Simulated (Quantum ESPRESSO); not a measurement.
## Near-edge structure at the Cl K edge of ZrCl (P-3m1)

What does one-electron theory with a core hole give for the Cl K edge of ZrCl (P-3m1)?

Method: X-ray absorption near-edge structure, plane-wave PAW PBEsol, one-electron final states by a Lanczos continued fraction, in Quantum ESPRESSO 7.5.

Report form: the programs' logs are mostly left out.

## (1) Set-up

It takes space group P-3m1 (No. 164, trigonal). The conventional cell has a = 3.347 Å, b = 3.347 Å, c = 9.568 Å, α = 90.00°, β = 90.00°, γ = 120.00°. Nearest to Zr lie 3 Cl at 2.64 Å. Nearest to Cl lie 3 Zr at 2.64 Å. Farther neighbours and most contacts between anions are not listed.

## (2) Ground state of the crystal

A plain self-consistent run shows whether there is a gap, which decides the set-up of the core-hole run.

The PAW data sets are made with ld1.x, with reconstruction data.

Input file scf.in:

```
&control
   calculation='scf', prefix='x', pseudo_dir='../pp', outdir='tmp', tprnfor=.true.
/
&system
   ibrav=0, nat=4, ntyp=3, nbnd=23
   ecutwfc=51, ecutrho=300
   occupations='smearing', smearing='mv', degauss=0.015
/
&electrons
   conv_thr=4.0e-08, electron_maxstep=120
   mixing_beta=0.5
/
ATOMIC_SPECIES
Zr 1.0 Zr.pbesol-spn-kjpaw.UPF
Cl3 1.0 Cl.pbesol-nl-kjpaw.UPF
Cl 1.0 Cl.pbesol-nl-kjpaw.UPF
CELL_PARAMETERS angstrom
  3.34721105 0.00000000 0.00000000
  -1.67360552 2.89876980 0.00000000
  0.00000000 0.00000000 9.56814730
ATOMIC_POSITIONS crystal
Zr   0.33333333 0.66666667 0.36887481
Zr   0.66666667 0.33333333 0.63112519
Cl3  0.33333333 0.66666667 0.81905170
Cl   0.66666667 0.33333333 0.18094830
K_POINTS automatic
9 9 3 0 0 0
```

The run is started by

```sh
OMP_NUM_THREADS=1 mpirun --oversubscribe --bind-to none -np 4 pw.x -nk 4 -in scf.in > scf.out
```

Run time: 40 s. Hardware: 4 MPI ranks of AMD EPYC 7571, shared host; peak memory 0.14 GiB; 2.6 min of CPU time.

Absorbing atoms carry a label of their own (element plus a letter or digit), as the spectrum program needs them as separate species.

The mesh shows no gap, so the system is treated as a metal and the core electron is put at the Fermi level (neutral cell).

## (3) Spectrum without a core hole, Cl atom 3

Without a hole the spectrum is the empty density of states of the right symmetry on the absorber, weighted by matrix elements. It needs only the small cell and serves as the baseline.

The absorber has 3 Zr at 2.64 Å (pyramidal, site symmetry 3m).

Input file xspectra.in:

```
&input_xspectra
   calculation='xanes_dipole', edge='K'
   prefix='x', outdir='tmp', xiabs=2, xe0=9.5702
   xonly_plot=.false., x_save_file='xanes.sav'
   xniter=3000, xcheck_conv=20, xerror=0.005
   xcoordcrys=.false., xepsilon(1)=1, xepsilon(2)=0, xepsilon(3)=0
/
&plot
   xnepoint=413, xemin=-10, xemax=45, terminator=.true., cut_occ_states=.true.
   xgamma=0.4
/
&pseudos
   filecore='../Cl.wfc'
/
&cut_occ
   cut_desmooth=0.1, cut_stepl=0.05, cut_stepu=0.05, cut_ierror=1e-5
/
10 10 3 0 0 0
```

The run is started by

```sh
OMP_NUM_THREADS=1 mpirun --oversubscribe --bind-to none -np 4 xspectra.x -nk 4 -in xspectra.in > xspectra.out
```

The job ended after 5.5 min (4 MPI ranks; peak memory 0.12 GiB).

The Cl K spectrum, Cl atom 3, no core hole (energy from the energy zero of the input (xe0, at the border of filled and empty states); intensity scaled to a mean of 1 over the first 20 eV; the points at xe0, where the cut of filled states can leave a spike, are interpolated; polarised curves are means over the symmetry-equivalent atoms):

| E (eV) | isotropic | ε ⊥ c | ε ∥ c |
| --- | --- | --- | --- |
| -2.0 | 0.05 | 0.05 | 0.05 |
| -1.4 | 0.07 | 0.07 | 0.06 |
| -0.8 | 0.10 | 0.10 | 0.08 |
| -0.2 | 0.19 | 0.21 | 0.15 |
| 0.4 | 0.36 | 0.41 | 0.24 |
| 1.0 | 0.70 | 0.86 | 0.39 |
| 1.6 | 0.76 | 0.90 | 0.48 |
| 2.2 | 0.78 | 0.76 | 0.84 |
| 2.8 | 1.29 | 1.15 | 1.56 |
| 3.4 | 1.53 | 1.40 | 1.78 |
| 4.0 | 1.34 | 1.20 | 1.61 |
| 4.6 | 0.71 | 0.64 | 0.86 |
| 5.2 | 0.67 | 0.61 | 0.78 |
| 5.8 | 0.87 | 0.80 | 1.01 |
| 6.4 | 0.99 | 0.79 | 1.39 |
| 7.0 | 1.28 | 0.81 | 2.22 |
| 7.6 | 1.02 | 0.81 | 1.45 |
| 8.2 | 1.17 | 1.14 | 1.23 |
| 8.8 | 1.57 | 1.63 | 1.44 |
| 9.4 | 1.34 | 1.51 | 1.00 |
| 10.0 | 1.47 | 1.77 | 0.86 |
| 10.6 | 1.33 | 1.62 | 0.76 |
| 11.2 | 1.10 | 1.34 | 0.62 |
| 11.8 | 1.00 | 1.19 | 0.61 |
| 12.4 | 0.88 | 0.97 | 0.70 |
| 13.0 | 0.87 | 0.92 | 0.78 |
| 13.6 | 0.86 | 0.88 | 0.80 |
| 14.2 | 0.78 | 0.78 | 0.77 |
| 14.8 | 0.74 | 0.66 | 0.91 |
| 15.4 | 0.72 | 0.61 | 0.95 |
| 16.0 | 0.82 | 0.75 | 0.96 |
| 16.6 | 0.95 | 0.92 | 1.01 |
| 17.2 | 0.94 | 0.83 | 1.15 |
| 17.8 | 0.95 | 0.81 | 1.22 |
| 18.4 | 1.11 | 1.03 | 1.25 |
| 19.0 | 1.11 | 1.01 | 1.33 |
| 19.6 | 1.25 | 1.23 | 1.29 |
| 20.2 | 1.17 | 1.27 | 0.97 |
| 20.8 | 1.23 | 1.34 | 1.00 |
| 21.4 | 1.15 | 1.23 | 0.99 |
| 22.0 | 0.98 | 1.06 | 0.83 |
| 22.6 | 1.01 | 1.07 | 0.88 |
| 23.2 | 1.03 | 1.09 | 0.92 |
| 23.8 | 1.10 | 1.07 | 1.16 |
| 24.4 | 1.04 | 0.97 | 1.17 |
| 25.0 | 0.96 | 0.91 | 1.05 |
| 25.6 | 1.16 | 1.18 | 1.12 |
| 26.2 | 1.25 | 1.31 | 1.15 |
| 26.8 | 1.19 | 1.21 | 1.15 |
| 27.4 | 1.04 | 0.98 | 1.15 |
| 28.0 | 1.07 | 0.97 | 1.27 |
| 28.6 | 1.15 | 1.12 | 1.23 |
| 29.2 | 1.12 | 1.06 | 1.24 |
| 29.8 | 1.02 | 0.92 | 1.22 |
| 30.4 | 1.12 | 1.00 | 1.36 |
| 31.0 | 1.14 | 0.98 | 1.45 |
| 31.6 | 0.98 | 0.89 | 1.15 |

Main maxima below 24 eV (height): 1.3 eV (0.80), 3.6 eV (1.56), 7.0 eV (1.28), 8.8 eV (1.57), 10.2 eV (1.54), 19.6 eV (1.25) and 21.0 eV (1.23). A K edge sees empty p states; the first features are Cl p mixed into the empty d states of the Zr neighbours, and the broad ones above probably into the cations' higher empty bands.

## (4) Another broadening

The final state's lifetime shortens with energy, so measured features broaden above the edge; the saved Lanczos coefficients are redrawn with a width that grows.

Input file xspectra_plot.in:

```
&input_xspectra
   calculation='xanes_dipole', edge='K'
   prefix='x', outdir='tmp', xiabs=2, xe0=9.5702
   xonly_plot=.true., x_save_file='xanes.sav'
   xniter=3000, xcheck_conv=20, xerror=0.005
   xcoordcrys=.false., xepsilon(1)=1, xepsilon(2)=0, xepsilon(3)=0
/
&plot
   xnepoint=413, xemin=-10, xemax=45, terminator=.true., cut_occ_states=.true.
   gamma_mode='variable', gamma_energy(1)=4, gamma_energy(2)=25, gamma_value(1)=0.32, gamma_value(2)=2.5
/
&pseudos
   filecore='../Cl.wfc'
/
&cut_occ
   cut_desmooth=0.1, cut_stepl=0.05, cut_stepu=0.05, cut_ierror=1e-5
/
10 10 3 0 0 0
```

The run is started by

```sh
OMP_NUM_THREADS=1 xspectra.x -in xspectra_plot.in > xspectra_plot.out
```

Wall time 14 s (1 MPI rank); peak memory 0.05 GiB.

With a Lorentzian half width 0.32 eV up to 4 eV, rising linearly to 2.5 eV at 25 eV, the maxima are 1.2 eV (0.85), 3.6 eV (1.68), 7.0 eV (1.17), 9.0 eV (1.34) and 20.3 eV (1.07).

## (5) Reference energy of the supercell

The photon energy needs a difference of total energies, so the cell and mesh of the coming hole run are first run without a hole.

Input file scf.in:

```
&control
   calculation='scf', prefix='x', pseudo_dir='../pp', outdir='tmp', tprnfor=.true.
/
&system
   ibrav=0, nat=12, ntyp=2, nbnd=70
   ecutwfc=51, ecutrho=300
   occupations='smearing', smearing='mv', degauss=0.015
/
&electrons
   conv_thr=1.2e-07, electron_maxstep=120
   mixing_beta=0.5
/
ATOMIC_SPECIES
Zr 1.0 Zr.pbesol-spn-kjpaw.UPF
Cl 1.0 Cl.pbesol-nl-kjpaw.UPF
CELL_PARAMETERS angstrom
  5.02081657 2.89876980 0.00000000
  0.00000000 -5.79753960 0.00000000
  0.00000000 0.00000000 -9.56814730
ATOMIC_POSITIONS crystal
Zr   0.00000000 0.66666667 0.63112519
Zr   0.33333333 0.33333333 0.63112519
Zr   0.66666667 0.00000000 0.63112519
Zr   0.33333333 0.00000000 0.36887481
Zr   0.66666667 0.66666667 0.36887481
Zr   0.00000000 0.33333333 0.36887481
Cl   0.00000000 0.66666667 0.18094830
Cl   0.33333333 0.33333333 0.18094830
Cl   0.66666667 0.00000000 0.18094830
Cl   0.33333333 0.00000000 0.81905170
Cl   0.66666667 0.66666667 0.81905170
Cl   0.00000000 0.33333333 0.81905170
K_POINTS automatic
5 5 3 0 0 0
```

The run is started by

```sh
OMP_NUM_THREADS=1 mpirun --oversubscribe --bind-to none -np 4 pw.x -nk 4 -in scf.in > scf.out
```

Run time: 2.6 min. Hardware: 4 MPI ranks; peak memory 0.37 GiB.

Reference energy: -662490.353 eV with the cores included.

## (6) The atom with a core hole

The final state has one core electron fewer, so a PAW data set is made for an atom with that hole.

Input file Cl.pbesol-nl-kjpaw-1sch.ld1.in:

```
&input
   title='Cl', zed=17., rel=1, iswitch=3, dft='PBESOL',
   config='1s1 2s2 2p6 3s2 3p6 3d-1'
/
&inputp
   file_pseudopw='Cl.pbesol-nl-kjpaw-1sch.UPF', author='',
   lpaw=.true.,
   pseudotype=3,
   lloc=2,
   which_augfun='PSQ',
   rmatch_augfun_nc=.true.,
   nlcc=.true.,
   new_core_ps=.true.,
   rcore=1.3,
   tm=.true.,
   zval=8,
   lgipaw_reconstruction=.true., use_paw_as_gipaw=.true.
/
5
3S  1  0  2.00  0.00  1.20  1.30  0.0
3S  1  0  0.00  6.20  1.20  1.30  0.0
3P  2  1  6.00  0.00  1.30  1.60  0.0
3P  2  1  0.00  3.20  1.30  1.60  0.0
3D  3  2  0.00  1.50  1.10  1.10  0.0
```

The run is started by

```sh
ld1.x < Cl.pbesol-nl-kjpaw-1sch.ld1.in > Cl.pbesol-nl-kjpaw-1sch.ld1.out
```

It took 1.1 s on 1 MPI rank; peak memory 0.13 GiB.

Removing the core electron and adding it to the valence shell costs the free atom 2825.6 eV.

## (7) Supercell with XCH, Cl atom 3

The holes are 5.8 Å apart. The excited electron is kept in the cell, where it fills the lowest empty states and screens the hole.

Edit scf.in of step 5 so:

```diff
@@ -4,3 +4,3 @@
 &system
-   ibrav=0, nat=12, ntyp=2, nbnd=70
+   ibrav=0, nat=12, ntyp=3, nbnd=71
    ecutwfc=51, ecutrho=300
@@ -14,2 +14,3 @@
 Zr 1.0 Zr.pbesol-spn-kjpaw.UPF
+Cl0 1.0 Cl.pbesol-nl-kjpaw-1sch.UPF
 Cl 1.0 Cl.pbesol-nl-kjpaw.UPF
@@ -26,3 +27,3 @@
 Zr   0.00000000 0.33333333 0.36887481
-Cl   0.00000000 0.66666667 0.18094830
+Cl0  0.00000000 0.66666667 0.18094830
 Cl   0.33333333 0.33333333 0.18094830
```

The run is started by

```sh
OMP_NUM_THREADS=1 mpirun --oversubscribe --bind-to none -np 4 pw.x -nk 4 -in scf.in > scf.out
```

It took 2.9 min on 4 MPI ranks; peak memory 0.39 GiB.

Energy with the hole: -659658.309 eV, cores included.

## (8) Spectrum with XCH, Cl atom 3

The Lanczos recursion gives the spectrum without computing empty bands; each polarisation needs a run of its own on the full k mesh. xe0 is set between filled and empty states, and states below it are cut, here at the Fermi level, which holds the excited electron. The file of filecore holds the core orbital, taken from the hole-free data set.

Edit xspectra.in of step 3 so:

```diff
@@ -2,3 +2,3 @@
    calculation='xanes_dipole', edge='K'
-   prefix='x', outdir='tmp', xiabs=2, xe0=9.5702
+   prefix='x', outdir='tmp', xiabs=2, xe0=9.9983
    xonly_plot=.false., x_save_file='xanes.sav'
@@ -17,2 +17,2 @@
 /
-10 10 3 0 0 0
+6 6 3 0 0 0
```

xspectra_1.in, as its differences from xspectra.in of step 8:

```diff
@@ -5,3 +5,3 @@
    xniter=3000, xcheck_conv=20, xerror=0.005
-   xcoordcrys=.false., xepsilon(1)=1, xepsilon(2)=0, xepsilon(3)=0
+   xcoordcrys=.false., xepsilon(1)=0, xepsilon(2)=0, xepsilon(3)=1
 /
```

The run is started by

```sh
OMP_NUM_THREADS=1 mpirun --oversubscribe --bind-to none -np 4 xspectra.x -nk 4 -in xspectra.in > xspectra.out
```

It took 19 min on 4 MPI ranks; peak memory 0.25 GiB.

The Cl K spectrum, Cl atom 3, excited-electron core hole (neutral cell) (energy from the energy zero of the input (xe0, at the border of filled and empty states); intensity scaled to a mean of 1 over the first 20 eV; the points at xe0, where the cut of filled states can leave a spike, are interpolated; polarised curves are means over the symmetry-equivalent atoms):

| E (eV) | isotropic | ε ⊥ c | ε ∥ c |
| --- | --- | --- | --- |
| -2.0 | 0.05 | 0.05 | 0.05 |
| -1.0 | 0.09 | 0.10 | 0.09 |
| 0.0 | 0.32 | 0.36 | 0.24 |
| 1.0 | 0.76 | 0.85 | 0.59 |
| 2.0 | 1.10 | 0.79 | 1.71 |
| 3.0 | 1.13 | 1.10 | 1.20 |
| 4.0 | 0.68 | 0.70 | 0.66 |
| 5.0 | 0.81 | 0.71 | 1.00 |
| 6.0 | 1.42 | 1.00 | 2.27 |
| 7.0 | 1.07 | 1.10 | 1.01 |
| 8.0 | 1.47 | 1.69 | 1.03 |
| 9.0 | 1.32 | 1.60 | 0.77 |
| 10.0 | 0.92 | 1.08 | 0.59 |
| 11.0 | 0.82 | 0.94 | 0.59 |
| 12.0 | 0.71 | 0.72 | 0.71 |
| 13.0 | 0.83 | 0.81 | 0.88 |
| 14.0 | 0.79 | 0.67 | 1.01 |
| 15.0 | 0.85 | 0.71 | 1.12 |
| 16.0 | 1.01 | 0.99 | 1.03 |
| 17.0 | 1.03 | 0.89 | 1.31 |
| 18.0 | 1.16 | 1.07 | 1.34 |
| 19.0 | 1.33 | 1.40 | 1.21 |
| 20.0 | 1.27 | 1.42 | 0.97 |
| 21.0 | 1.06 | 1.12 | 0.93 |
| 22.0 | 1.03 | 1.06 | 0.96 |
| 23.0 | 1.06 | 0.98 | 1.20 |
| 24.0 | 1.04 | 0.96 | 1.20 |
| 25.0 | 1.25 | 1.28 | 1.17 |
| 26.0 | 1.16 | 1.13 | 1.20 |
| 27.0 | 1.07 | 0.97 | 1.26 |
| 28.0 | 1.17 | 1.11 | 1.29 |
| 29.0 | 1.05 | 0.96 | 1.24 |
| 30.0 | 1.13 | 1.00 | 1.37 |
| 31.0 | 0.96 | 0.95 | 0.98 |
| 32.0 | 0.98 | 0.92 | 1.09 |

Main maxima below 24 eV (height): 2.4 eV (1.30), 6.0 eV (1.43), 8.0 eV (1.48), 11.2 eV (0.84), 19.4 eV (1.37) and 23.5 eV (1.10). 

The total-energy difference is 2832.04 eV. One term is added: -17.92 eV, since the hole is spin-paired here and a spin-polarised one costs that much less in the free atom (computed apart). The photon energy is then 2814.12 eV. The functional leaves an error in such absolute values: in the free atom PBEsol prices this hole 4.7 eV below PBE (computed apart), and PBE is itself good to a few eV.

## (9) Another broadening

Edit xspectra_plot.in of step 4 so:

```diff
@@ -2,3 +2,3 @@
    calculation='xanes_dipole', edge='K'
-   prefix='x', outdir='tmp', xiabs=2, xe0=9.5702
+   prefix='x', outdir='tmp', xiabs=2, xe0=9.9983
    xonly_plot=.true., x_save_file='xanes.sav'
@@ -17,2 +17,2 @@
 /
-10 10 3 0 0 0
+6 6 3 0 0 0
```

The run is started by

```sh
OMP_NUM_THREADS=1 xspectra.x -in xspectra_plot.in > xspectra_plot.out
```

Elapsed: 5.9 s, on 1 MPI rank; peak memory 0.05 GiB.

With a Lorentzian half width 0.32 eV up to 4 eV, rising linearly to 2.5 eV at 25 eV, the maxima are 2.4 eV (1.41), 6.0 eV (1.35), 8.2 eV (1.33) and 19.2 eV (1.14).

## (10) Another broadening

The saved Lanczos coefficients are redrawn with another constant width, to see how the features depend on it.

Edit xspectra_plot.in of step 9 so:

```diff
@@ -9,3 +9,3 @@
    xnepoint=413, xemin=-10, xemax=45, terminator=.true., cut_occ_states=.true.
-   gamma_mode='variable', gamma_energy(1)=4, gamma_energy(2)=25, gamma_value(1)=0.32, gamma_value(2)=2.5
+   xgamma=0.15
 /
```

Elapsed: 6 s, on 1 MPI rank; peak memory 0.05 GiB.

With a Lorentzian half width 0.15 eV, the maxima are 1.1 eV (0.92), 2.5 eV (1.61), 6.0 eV (1.85), 8.0 eV (1.80), 9.4 eV (1.53), 17.5 eV (1.21) and 19.4 eV (1.49).

## (11) Spectrum with XCH, other settings, Cl atom 3

This attempt departs from the first core-hole run: k mesh from sound to 1×1×1.

Edit xspectra.in of step 8 so:

```diff
@@ -17,2 +17,2 @@
 /
-6 6 3 0 0 0
+1 1 1 0 0 0
```

The run is started by

```sh
OMP_NUM_THREADS=1 mpirun --oversubscribe --bind-to none -np 4 xspectra.x -in xspectra.in > xspectra.out
```

Elapsed: 23 s, on 4 MPI ranks; peak memory 0.21 GiB.

The run finished. A setting was moved off its sound value on purpose, so it serves as a test and not as the result.

The fault put into the input: the spectrum is summed over the zone centre alone.

Against the first run the r.m.s. difference is 56 %. The highest intensity below 16 eV goes from 8.0 eV (1.48) to 7.8 eV (2.74).

| E (eV) | first run | this run |
| --- | --- | --- |
| -2.0 | 0.05 | 0.06 |
| -0.5 | 0.15 | 0.21 |
| 1.0 | 0.76 | 0.62 |
| 2.5 | 1.30 | 1.77 |
| 4.0 | 0.68 | 0.44 |
| 5.5 | 1.12 | 0.52 |
| 7.0 | 1.07 | 0.98 |
| 8.5 | 1.38 | 2.10 |
| 10.0 | 0.92 | 0.56 |
| 11.5 | 0.79 | 0.40 |
| 13.0 | 0.83 | 0.86 |
| 14.5 | 0.79 | 0.28 |
| 16.0 | 1.01 | 0.55 |
| 17.5 | 1.13 | 0.82 |
| 19.0 | 1.33 | 2.66 |
| 20.5 | 1.15 | 0.71 |
| 22.0 | 1.03 | 0.98 |
| 23.5 | 1.10 | 0.33 |
| 25.0 | 1.25 | 1.09 |
| 26.5 | 1.12 | 0.55 |
| 28.0 | 1.17 | 1.69 |
| 29.5 | 1.07 | 0.93 |
| 31.0 | 0.96 | 0.98 |

## (12) Reference energy of the supercell

The cutoff changes for the next run, so it gets a reference energy of its own.

Edit scf.in of step 7 so:

```diff
@@ -4,4 +4,4 @@
 &system
-   ibrav=0, nat=12, ntyp=3, nbnd=71
-   ecutwfc=51, ecutrho=300
+   ibrav=0, nat=12, ntyp=2, nbnd=70
+   ecutwfc=75, ecutrho=600
    occupations='smearing', smearing='mv', degauss=0.015
@@ -14,3 +14,2 @@
 Zr 1.0 Zr.pbesol-spn-kjpaw.UPF
-Cl0 1.0 Cl.pbesol-nl-kjpaw-1sch.UPF
 Cl 1.0 Cl.pbesol-nl-kjpaw.UPF
@@ -27,3 +26,3 @@
 Zr   0.00000000 0.33333333 0.36887481
-Cl0  0.00000000 0.66666667 0.18094830
+Cl   0.00000000 0.66666667 0.18094830
 Cl   0.33333333 0.33333333 0.18094830
```

The run is started by

```sh
OMP_NUM_THREADS=1 mpirun --oversubscribe --bind-to none -np 4 pw.x -nk 4 -in scf.in > scf.out
```

It took 5.6 min on 4 MPI ranks; peak memory 0.74 GiB; 22 min of CPU time.

Reference energy: -662490.516 eV with the cores included.

## (13) Supercell with XCH, Cl atom 3

A test of how far the result depends on this setting.

Changed against the first core-hole run: cutoff (Ry) to 75 and density cutoff (Ry) to 600.

Edit scf.in of step 12 so:

```diff
@@ -4,3 +4,3 @@
 &system
-   ibrav=0, nat=12, ntyp=2, nbnd=70
+   ibrav=0, nat=12, ntyp=3, nbnd=71
    ecutwfc=75, ecutrho=600
@@ -14,2 +14,3 @@
 Zr 1.0 Zr.pbesol-spn-kjpaw.UPF
+Cl0 1.0 Cl.pbesol-nl-kjpaw-1sch.UPF
 Cl 1.0 Cl.pbesol-nl-kjpaw.UPF
@@ -26,3 +27,3 @@
 Zr   0.00000000 0.33333333 0.36887481
-Cl   0.00000000 0.66666667 0.18094830
+Cl0  0.00000000 0.66666667 0.18094830
 Cl   0.33333333 0.33333333 0.18094830
```

It took 6.1 min on 4 MPI ranks; peak memory 0.76 GiB; 24 min of CPU time.

Energy with the hole: -659658.486 eV, cores included.

## (14) Spectrum with XCH, Cl atom 3

Changed against the first core-hole run: cutoff (Ry) to 75 and density cutoff (Ry) to 600.

Edit xspectra.in of step 11 so:

```diff
@@ -2,3 +2,3 @@
    calculation='xanes_dipole', edge='K'
-   prefix='x', outdir='tmp', xiabs=2, xe0=9.9983
+   prefix='x', outdir='tmp', xiabs=2, xe0=9.9916
    xonly_plot=.false., x_save_file='xanes.sav'
@@ -17,2 +17,2 @@
 /
-1 1 1 0 0 0
+6 6 3 0 0 0
```

The run is started by

```sh
OMP_NUM_THREADS=1 mpirun --oversubscribe --bind-to none -np 4 xspectra.x -nk 4 -in xspectra.in > xspectra.out
```

Run time: 6 min. Hardware: 4 MPI ranks; peak memory 0.05 GiB.

The run was cut off at its time limit.

The time allowed ran out, so this step gives no result.

## (15) What the core hole does

Both curves are counted from their own zero, so only the shift of weight within the empty states shows.

| E (eV) | no hole | XCH |
| --- | --- | --- |
| -2.0 | 0.05 | 0.05 |
| -1.0 | 0.08 | 0.09 |
| 0.0 | 0.24 | 0.32 |
| 1.0 | 0.70 | 0.76 |
| 2.0 | 0.71 | 1.10 |
| 3.0 | 1.40 | 1.13 |
| 4.0 | 1.34 | 0.68 |
| 5.0 | 0.63 | 0.81 |
| 6.0 | 0.91 | 1.42 |
| 7.0 | 1.28 | 1.07 |
| 8.0 | 1.06 | 1.47 |
| 9.0 | 1.52 | 1.32 |
| 10.0 | 1.47 | 0.92 |
| 11.0 | 1.16 | 0.82 |
| 12.0 | 0.97 | 0.71 |
| 13.0 | 0.87 | 0.83 |
| 14.0 | 0.80 | 0.79 |
| 15.0 | 0.72 | 0.85 |
| 16.0 | 0.82 | 1.01 |
| 17.0 | 0.97 | 1.03 |
| 18.0 | 1.00 | 1.16 |
| 19.0 | 1.11 | 1.33 |
| 20.0 | 1.20 | 1.27 |
| 21.0 | 1.23 | 1.06 |
| 22.0 | 0.98 | 1.03 |
| 23.0 | 1.00 | 1.06 |
| 24.0 | 1.08 | 1.04 |
| 25.0 | 0.96 | 1.25 |
| 26.0 | 1.23 | 1.16 |
| 27.0 | 1.11 | 1.07 |
| 28.0 | 1.07 | 1.17 |
| 29.0 | 1.16 | 1.05 |
| 30.0 | 1.04 | 1.13 |
| 31.0 | 1.14 | 0.96 |
| 32.0 | 0.94 | 0.98 |

With each curve scaled to its own mean, the area from −2 to 6 eV with the hole is 5.6 against 5.5, and the centre of weight from −1 to 20 eV moves by +0.1 eV (first and strongest maxima below 20 eV: 1.3 eV (0.80), 3.6 eV (1.56), 8.8 eV (1.57) and 10.2 eV (1.54) without the hole, 2.4 eV (1.30), 6.0 eV (1.43), 8.0 eV (1.48) and 19.4 eV (1.37) with it); the shape changes all the same, by 24 % r.m.s.

## (16) Outcome

```yaml
absorber_and_edge: Cl K, atom 3 of the ground-state input (counted from 1)
surroundings: 3 Zr at 2.64 Å (pyramidal, site symmetry 3m)
highest_intensity_below_16_ev: 8.0 eV above the zero, height 1.48
photon_energy_of_the_zero_with_the_added_terms: 2814.1 eV (raw 2832.0 eV; PBEsol puts this hole about 5 eV below PBE, itself good to a few eV)
```

What this shows: The Cl K edge of atom 3, with 3 Zr at 2.64 Å (pyramidal, site symmetry 3m), has its highest intensity of the first 16 eV at 8.0 eV above the zero, near 2822 eV in photon energy (PBEsol puts this hole about 5 eV below PBE, itself good to a few eV), 1.5 times the mean level of the first 20 eV (Lorentzian half width 0.4 eV). With each curve scaled to its own mean, the area from −2 to 6 eV with the hole is 5.6 against 5.5, and the centre of weight from −1 to 20 eV moves by +0.1 eV (first and strongest maxima below 20 eV: 1.3 eV (0.80), 3.6 eV (1.56), 8.8 eV (1.57) and 10.2 eV (1.54) without the hole, 2.4 eV (1.30), 6.0 eV (1.43), 8.0 eV (1.48) and 19.4 eV (1.37) with it); the shape changes all the same, by 24 % r.m.s. At the Cl K edge of atom 3 polarisation matters most near 6.0 eV, where the curves differ by 1.3 on this scale. The unit cell's mesh shows no gap over 0.35 eV. That is right for a metallic compound; for a small-gap or correlated insulator it would be the fault of the functional or of the assumed magnetic order, and the hole would be screened too well. The holes are only 5.8 Å apart, so the shape is probably not converged with cell size; no larger cell was run here. Lifetime broadening is put in by hand, and intensities beyond about 20 eV depend on it and on the partial waves. The structure is a computed Materials Project entry and may be a hypothetical form.

[Logs are printed without paths, hosts, clocks, repeated set-up lines and the standing remarks that a program may print on its own settings, such as how far it seeks lower states.]

[Hosts, paths, dates, database ids (printed as entryN), source tags and the programs' standing remarks are cut or masked in the printed files.]

[Lists of maxima count a maximum above −3 eV only where it reaches 4 % of the highest in the window and stands out from its surroundings by 2 % of it (1.5 % where it reaches 55 %); shoulders and weaker maxima are passed over, and of the rest the first, up to two pre-edge ones and the few strongest are named.]
